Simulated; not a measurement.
# CsI (Pm-3m): heat capacity C_V against temperature, fitted and tested on a withheld row

System: CsI (Pm-3m), 1 Cs and 1 I in the cell. Cell as run: a = 4.507, b = 4.507, c = 4.507 Å, angles 90.0, 90.0, 90.0°, 2 atoms. From the study “Lattice dynamics of CsI (Pm-3m)”.

Method: DFT PBEsol, scalar-relativistic, plane waves, PAW. Settings shared by all rows: cutoff 420 eV, 6×6×6 k-mesh, 2×2×2 q-mesh, fixed occupations. Without the field, the optical modes at Γ form one degenerate level at 58 cm⁻¹. With the macroscopic field of the longitudinal modes the top of the zone-centre spectrum lies at 87 cm⁻¹, against 58 cm⁻¹ without it. Spin-orbit coupling is left out, which can matter for the heavy elements here. These are harmonic frequencies at zero temperature: anharmonic shifts, linewidths and thermal expansion are left out.

Harmonic thermodynamic functions per atom, from the density of states. Interpolated from a 2×2×2 q mesh.

Results; the value marked ? is withheld:

```tsv
temperature (K)	heat capacity C_V (J/mol-atom/K)
0	0.00
50	20.97
100	23.85
200	?
300	24.81
400	24.87
500	24.89
600	24.91
700	24.92
800	24.92
900	24.92
1000	24.93
```

Q: Fit the rows given and predict the heat capacity C_V at temperature = 200 K.

**Law.** At high temperature the harmonic heat capacity approaches 3R as C_V = 3R (1 − Θ²/20T² + b/T⁴), a parabola in 1/T², with Θ the second-moment Debye temperature. Only rows above 0.85 × 3R are used. In symbols, C_V = c0 + c1 w + c2 w², w = 10⁴/T², with heat capacity C_V in J/mol-atom/K.

**Fit.** Least squares on 9 rows gives c0 = 24.9397, c1 = -1.1649 and c2 = 0.07516.

```tsv
temperature (K)	w	computed	fit	computed − fit
100	1	23.85	23.850	0.000
300	0.11111	24.81	24.811	-0.001
400	0.0625	24.87	24.867	0.003
500	0.04	24.89	24.893	-0.003
600	0.027778	24.91	24.907	0.003
700	0.020408	24.92	24.916	0.004
800	0.015625	24.92	24.922	-0.002
900	0.012346	24.92	24.925	-0.005
1000	0.01	24.93	24.928	0.002
```

The intercept, 24.94, stands against 3R = 24.94 J/(mol K). From the linear term, Θ = √(−20 × 10⁴ c1 / c0) = 96.7 K.

**Prediction.** At temperature = 200 K, w = 0.25, so the law predicts 24.653 J/mol-atom/K. The computed value is 24.66 J/mol-atom/K, within one unit of its last digit of the prediction. The row lies between fitted rows, so this is an interpolation. The miss is of the size of the rounding of the printed values.

The run (DFPT phonons and Raman tensors, PBEsol, CsI, 2 atoms, k-mesh 6×6×6, cutoff 420 eV, q-mesh 2×2×2) took 1.9 min on 4 threads of Intel Xeon 6975P-C (Granite Rapids), shared host.

[Logs are printed without paths, hosts, clocks, repeated set-up lines and the standing remarks that a program may print on its own settings, such as how far it seeks lower states.]

[Hosts, paths, dates, database ids (printed as entryN), source tags and the programs' standing remarks are cut or masked in the printed files.]
